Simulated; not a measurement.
# BN: what the settings do to the optical spectrum

Aim: to see which settings the spectrum of BN depends on, and what each costs. The cell comes from an older database entry, whose edges can differ from later determinations, mostly by under a per cent.

Calculated with an electronic-structure code; DFT, PBE, plane-wave PAW, default files, scalar-relativistic, independent-particle optical response without local fields.

The database entry behind the starting cell differs from later determinations by our own check (about 0.3 % short, minor phase), so it need not match the best structure at ambient conditions.

## Step 1: Set-up

The structure is hexagonal, space group P6_3/mmc (No. 194). The conventional cell has a = 2.498 Å, b = 2.498 Å, c = 6.636 Å, α = 90.00°, β = 90.00°, γ = 120.00°. Nearest to N lie 3 B at 1.44 Å. Nearest to B lie 3 N at 1.44 Å. Farther neighbours and most contacts between anions are not listed.

## Step 2: Spectrum

With the density converged, the vertical transitions are summed over the zone.

Contents of input.yaml:

```yaml
crystal:
  lattice:
    - [2.49824, 0.0, 0.0]
    - [-1.24912, 2.1635393048, 0.0]
    - [0.0, 0.0, 6.6357]
  atoms:
    - { symbol: "N", position: [0.6666666667, 0.3333333333, 0.25] }
    - { symbol: "N", position: [0.3333333333, 0.6666666667, 0.75] }
    - { symbol: B, position: [0.6666666667, 0.3333333333, 0.75] }
    - { symbol: B, position: [0.3333333333, 0.6666666667, 0.25] }
kpoints:
  mp_grid: { grid: [10, 10, 4] }
scf:
  occupations: { method: fixed }
hamiltonian:
  xc: pbe
  pseudopotentials: { kind: paw }
output:
  optics:
    e_range: [0, 22]
    de: 0.05
    sigma: 0.2
    nscf_kmesh: { grid: [15, 15, 5] }
    bands: { spectra_wanted_up_to: 22 }
```

Command:

```console
dft run input.yaml --threads 4 --pin off --max-ram 8192MiB --backend cpu --events-out ev --progress --plain --runs-dir out
```

Numbers of over 12 decimals in the logs are rounded to 6 here.

The log of the run:

```text
[...]
Crystal: 4 atoms, lattice volume = 35.866 Å³
Basis set: ecut = 420 eV, 689 PW (Γ)
Bands: 12, of which v1, the nominal top of the filled ones, is band 8 counted from 1 (7 counted from 0)
[...]
Space group: P63/mmc (ITA 194), of the structure as read, at distance tolerance 3.3e-5 Å
k-points: 42 of 400
[...]
preconditioner: auto → none  [insulator: Δε(μ)=4.246 eV  Ē_g=15.899 eV  n_scr=4 (ndim 8)  ℏωp=24.8 eV  f_vac=0.022  ε∞_Penn≈3.4]
[...]
SCF 1 converged in 7 iterations: F = -1084.801840 eV  dr2 = 6.09e-12
[...]
SCF converged after 7 iterations
Free energy (F): -1084.801840 eV
[...]
Fermi energy:    4.835877 eV
[...]
(head of the table of spectra)
# eps_inf(xx yy zz) = 4.838487 4.838487 3.018422
# eps_inf_bands = all
# eps_inf_summed_bands(xx yy zz) = 4.813061 4.813061 2.976048
# eps_inf_completed(xx yy zz) = 4.838487 4.838487 3.018422
# k_sum = mesh_cells
# eps2_relative_error = 0.0015
# eps_inf_relative_error = 0.0038
# f_sum_n_eff(xx yy zz) = 13.194354 13.194354 11.908054 of n_electrons = 16.000000
# f_sum_n_eff_momentum_only(xx yy zz) = 13.829395 13.829395 12.989055
# n_bands = 30
# n_bands_set_by = photon_energy
# valid_up_to_ev = 33.289517
# evaluated_top_ev = 54.650000
# all_electron_strengths = true
# band_completion = completed
# lanczos_steps = 6
# wanted_up_to_ev = 22.000000
# change_inside_cells = 0.0003 (estimated)
```

Run time: 8.3 s. Hardware: 4 threads of Arm Neoverse V1, shared host; peak memory 0.58 GiB.

This step gave:

| Quantity | Value |
| --- | --- |
| electronic dielectric constant ε∞, mean over x, y and z (by symmetry where fewer were run) | 4.232 |
| absorption onset, first axis (α over 10⁴ cm⁻¹, or the direct gap if that lies higher) | 4.691 eV |
| main peak of Im epsilon, first axis | 5.721 eV |
| least direct gap on the mesh | 4.691 eV |
| bands summed | 30 |
| spectra valid up to | 33.29 eV |
| program's estimate of the k-sum error in Im epsilon | 0.15 % |
| electrons in the f-sum | 13.19 |

The Im ε by photon energy; read off at these points:

```csv
photon energy (eV),E ∥ x or y,E ∥ z
4.00,0,0
4.50,0.684,0.170
5.00,6.84,1.34
5.50,11.0,1.08
5.70,13.6,0.970
6.00,10.4,0.821
6.50,4.82,0.611
7.00,2.95,0.456
7.50,2.00,0.366
8.00,1.43,0.328
8.50,1.07,0.324
9.00,0.841,0.374
9.50,0.687,2.64
10.00,0.592,7.75
10.50,0.539,5.53
11.00,0.701,4.14
11.50,0.715,3.67
12.00,0.660,2.41
12.50,0.796,1.51
13.00,3.68,3.22
13.50,7.88,5.84
13.60,7.93,5.94
14.00,8.95,3.95
14.15,9.35,3.40
14.50,7.06,2.89
15.00,5.19,1.04
15.50,4.14,0.880
16.00,3.40,0.729
16.50,3.01,0.614
17.00,2.85,0.576
17.50,2.42,0.620
18.00,2.20,1.27
18.50,1.89,1.43
19.00,1.65,1.15
19.50,1.47,1.17
20.00,1.33,1.19
20.50,1.20,0.977
21.00,1.08,0.873
21.50,1.01,0.643
22.00,0.798,0.465
```

The most distinct maxima of the Im ε (E ∥ x or y) lie at 5.70 and 14.15 eV, the highest at 5.7 eV. 

## Step 3: Sum at the mesh points, 14×14×5

Without k·p interpolation the sum runs over the mesh points alone, as most programs do it; it is cheaper and noisier.

input.yaml, as its differences from that of step 2:

```diff
@@ -22,3 +22,4 @@
     sigma: 0.2
-    nscf_kmesh: { grid: [15, 15, 5] }
+    nscf_kmesh: { grid: [14, 14, 5] }
+    kdotp_interpolation: "off"
     bands: { spectra_wanted_up_to: 22 }
```

The log of the run:

```text
[...]
Crystal: 4 atoms, lattice volume = 35.866 Å³
Basis set: ecut = 420 eV, 689 PW (Γ)
Bands: 12, of which v1, the nominal top of the filled ones, is band 8 counted from 1 (7 counted from 0)
[...]
k-points: 42 of 400
[...]
SCF 1 converged in 7 iterations: F = -1084.801840 eV  dr2 = 6.09e-12
[...]
SCF converged after 7 iterations
Free energy (F): -1084.801840 eV
[...]
Fermi energy:    4.835877 eV
[...]
(head of the table of spectra)
# eps_inf(xx yy zz) = 4.838144 4.838144 3.018553
# eps_inf_bands = all
# eps_inf_summed_bands(xx yy zz) = 4.812764 4.812764 2.976145
# eps_inf_completed(xx yy zz) = 4.838144 4.838144 3.018553
# k_sum = mesh_points (output.optics.kdotp_interpolation: off)
# eps_inf_relative_error = 0.0059
# f_sum_n_eff(xx yy zz) = 13.193985 13.193985 11.911573 of n_electrons = 16.000000
# f_sum_n_eff_momentum_only(xx yy zz) = 13.829516 13.829516 12.990730
# n_bands = 30
# n_bands_set_by = photon_energy
# valid_up_to_ev = 33.446185
# evaluated_top_ev = 54.200000
# all_electron_strengths = true
# band_completion = completed
# lanczos_steps = 6
# wanted_up_to_ev = 22.000000
```

The job ended after 2.7 s (4 threads; peak memory 0.32 GiB).

Read-outs, printed or worked out from the files:

| Item | Value |
| --- | --- |
| least direct gap on the mesh | 4.702 eV |
| spectra valid up to | 33.45 eV |

The sum runs over mesh points 0.21 Å⁻¹ apart with no interpolation, so peaks are partly noise of the mesh and static values carry its error.

The Im ε, E ∥ x or y has structure finer than the step of the table below, so its rows give means over 0.5 eV, whole bins alone (the curve runs from 0 to 22 eV). Peaks (eV: height): base run 5.70: 13.6, 14.15: 9.35; sum at the mesh points, 14×14×5 5.55: 14.3, 14.20: 9.72, 16.70: 5.69.

The runs together, line E ∥ x or y. Table of Im ε, E ∥ x or y by photon energy; means over each step:

| photon energy (eV) | base run | sum at the mesh points, 14×14×5 |
| --- | --- | --- |
| 4.0 | 7.1e-4 | 6.0e-4 |
| 4.5 | 1.31 | 1.30 |
| 5.0 | 6.69 | 6.25 |
| 5.5 | 11.0 | 11.9 |
| 6.0 | 10.4 | 9.74 |
| 6.5 | 4.99 | 5.59 |
| 7.0 | 2.98 | 2.48 |
| 7.5 | 2.02 | 2.07 |
| 8.0 | 1.44 | 1.69 |
| 8.5 | 1.08 | 0.832 |
| 9.0 | 0.844 | 0.898 |
| 9.5 | 0.690 | 0.737 |
| 10.0 | 0.592 | 0.526 |
| 10.5 | 0.550 | 0.619 |
| 11.0 | 0.686 | 0.640 |
| 11.5 | 0.711 | 0.694 |
| 12.0 | 0.669 | 0.699 |
| 12.5 | 0.830 | 0.905 |
| 13.0 | 3.75 | 3.58 |
| 13.5 | 7.66 | 7.55 |
| 14.0 | 8.81 | 9.05 |
| 14.5 | 7.22 | 7.24 |
| 15.0 | 5.21 | 5.39 |
| 15.5 | 4.16 | 3.72 |
| 16.0 | 3.42 | 2.83 |
| 16.5 | 3.03 | 4.23 |
| 17.0 | 2.83 | 2.96 |
| 17.5 | 2.43 | 1.80 |
| 18.0 | 2.19 | 2.15 |
| 18.5 | 1.90 | 1.76 |
| 19.0 | 1.65 | 1.96 |
| 19.5 | 1.47 | 1.43 |
| 20.0 | 1.33 | 1.17 |
| 20.5 | 1.20 | 1.43 |
| 21.0 | 1.08 | 1.13 |
| 21.5 | 1.00 | 0.948 |

ε∞ stays at 4.23 and the least direct gap goes from 4.69 to 4.70 eV, in 33 % of the base run's time.

## Step 4: Norm-conserving files

Norm-conserving potentials need a higher cutoff and treat the core region otherwise than PAW, so they check the potentials.

This step: DFT, PBE, plane waves, norm-conserving files, scalar-relativistic, independent-particle optical response without local fields.

input.yaml, as its differences from that of step 3:

```diff
@@ -16,3 +16,3 @@
   xc: pbe
-  pseudopotentials: { kind: paw }
+  pseudopotentials: { kind: nc }
 output:
@@ -22,4 +22,3 @@
     sigma: 0.2
-    nscf_kmesh: { grid: [14, 14, 5] }
-    kdotp_interpolation: "off"
+    nscf_kmesh: { grid: [15, 15, 5] }
     bands: { spectra_wanted_up_to: 22 }
```

The log of the run:

```text
[...]
Crystal: 4 atoms, lattice volume = 35.866 Å³
Basis set: ecut = 1240 eV, 3513 PW (Γ)
Bands: 12, of which v1, the nominal top of the filled ones, is band 8 counted from 1 (7 counted from 0)
[...]
k-points: 42 of 400
[...]
SCF 1 converged in 8 iterations: F = -756.133213 eV  dr2 = 1.76e-10
[...]
SCF converged after 8 iterations
Free energy (F): -756.133213 eV
[...]
Fermi energy:    4.827420 eV
[...]
(head of the table of spectra)
# eps_inf(xx yy zz) = 4.825436 4.825436 3.021235
# eps_inf_bands = all
# eps_inf_summed_bands(xx yy zz) = 4.801088 4.801088 2.980541
# eps_inf_completed(xx yy zz) = 4.825436 4.825436 3.021235
# k_sum = mesh_cells
# eps2_relative_error = 0.0015
# eps_inf_relative_error = 0.0038
# f_sum_n_eff(xx yy zz) = 13.033983 13.033983 11.870841 of n_electrons = 16.000000
# f_sum_n_eff_momentum_only(xx yy zz) = 14.390302 14.390302 13.507609
# n_bands = 30
# n_bands_set_by = photon_energy
# valid_up_to_ev = 33.304531
# evaluated_top_ev = 54.650000
# band_completion = completed
# lanczos_steps = 11
# wanted_up_to_ev = 22.000000
# change_inside_cells = 0.0003 (estimated)
```

Wall time 17 s (4 threads); peak memory 0.81 GiB; 66 s of CPU time.

This step gave:

```
electronic dielectric constant ε∞, mean over x, y and z (by symmetry where fewer were run) : 4.224
absorption onset, first axis (α over 10⁴ cm⁻¹, or the direct gap if that lies higher)      : 4.692 eV
main peak of Im epsilon, first axis                                                        : 5.719 eV
least direct gap on the mesh                                                               : 4.692 eV
spectra valid up to                                                                        : 33.30 eV
electrons in the f-sum                                                                     : 13.03
```

The runs together, line E ∥ x or y. The Im ε, E ∥ x or y by photon energy; read off at these points:

```csv
photon energy (eV),base run,norm-conserving files
4.00,0,0
4.50,0.684,0.664
5.00,6.84,6.84
5.50,11.0,11.1
5.70,13.6,13.6
6.00,10.4,10.4
6.50,4.82,4.82
7.00,2.95,2.94
7.50,2.00,2.00
8.00,1.43,1.43
8.50,1.07,1.07
9.00,0.841,0.838
9.50,0.687,0.684
10.00,0.592,0.589
10.50,0.539,0.535
11.00,0.701,0.702
11.50,0.715,0.713
12.00,0.660,0.659
12.50,0.796,0.792
13.00,3.68,3.85
13.50,7.88,7.84
14.00,8.95,8.92
14.15,9.35,9.30
14.50,7.06,6.99
15.00,5.19,5.15
15.50,4.14,4.10
16.00,3.40,3.36
16.50,3.01,2.97
17.00,2.85,2.82
17.50,2.42,2.39
18.00,2.20,2.18
18.50,1.89,1.87
19.00,1.65,1.63
19.50,1.47,1.45
20.00,1.33,1.31
20.50,1.20,1.18
21.00,1.08,1.06
21.50,1.01,0.993
22.00,0.798,0.786
```

ε∞ hardly moves (4.232 to 4.224), the least direct gap stays at 4.69 eV, the onset stays at 4.69 eV and the main peak stays at 5.72 eV, at 2.1 times the base run's time.

## Step 5: Cost and result

Times are for 4 threads of Arm Neoverse V1, shared host. The runs compared:

```
no.                                                run  electronic dielectric constant ε∞, mean over x, y and z (by symmetry where fewer were run)  least direct gap on the mesh (eV)   time  memory (GiB)
  1                                           spectrum                                                                                       4.232                              4.691  8.3 s          0.58
  2  sum at the mesh points, 14×14×5 (k not converged)                                                                                       4.232                              4.702  2.7 s          0.32
  3                              norm-conserving files                                                                                       4.224                              4.692   17 s          0.81
```

## Step 6: Outcome

```
electronic dielectric constant ε∞, mean over x, y and z (by symmetry where fewer were run) (independent particles) : 4.23
absorption onset, first axis (α over 10⁴ cm⁻¹, or the direct gap if that lies higher)                              : 4.69 eV
main peak of Im epsilon, first axis                                                                                : 5.72 eV
```

What this shows: ε∞ changes by under 1 % in “norm-conserving files” and “sum at the mesh points, 14×14×5”. Lines 0.2 eV wide carry a tail of absorption under the direct gap, past the threshold already at 4.39 eV. Excitons and phonon-assisted transitions are missing, and so are local fields; PBE gaps are as a rule too small, which pulls the onset down and ε∞ up. In the base run ε includes the program's bounded estimate of what the bands above those summed add.

[Logs are printed without paths, hosts, clocks, repeated set-up lines and the standing remarks that a program may print on its own settings, such as how far it seeks lower states.]

[Hosts, paths, dates, database ids (printed as entryN), source tags and the programs' standing remarks are cut or masked in the printed files.]
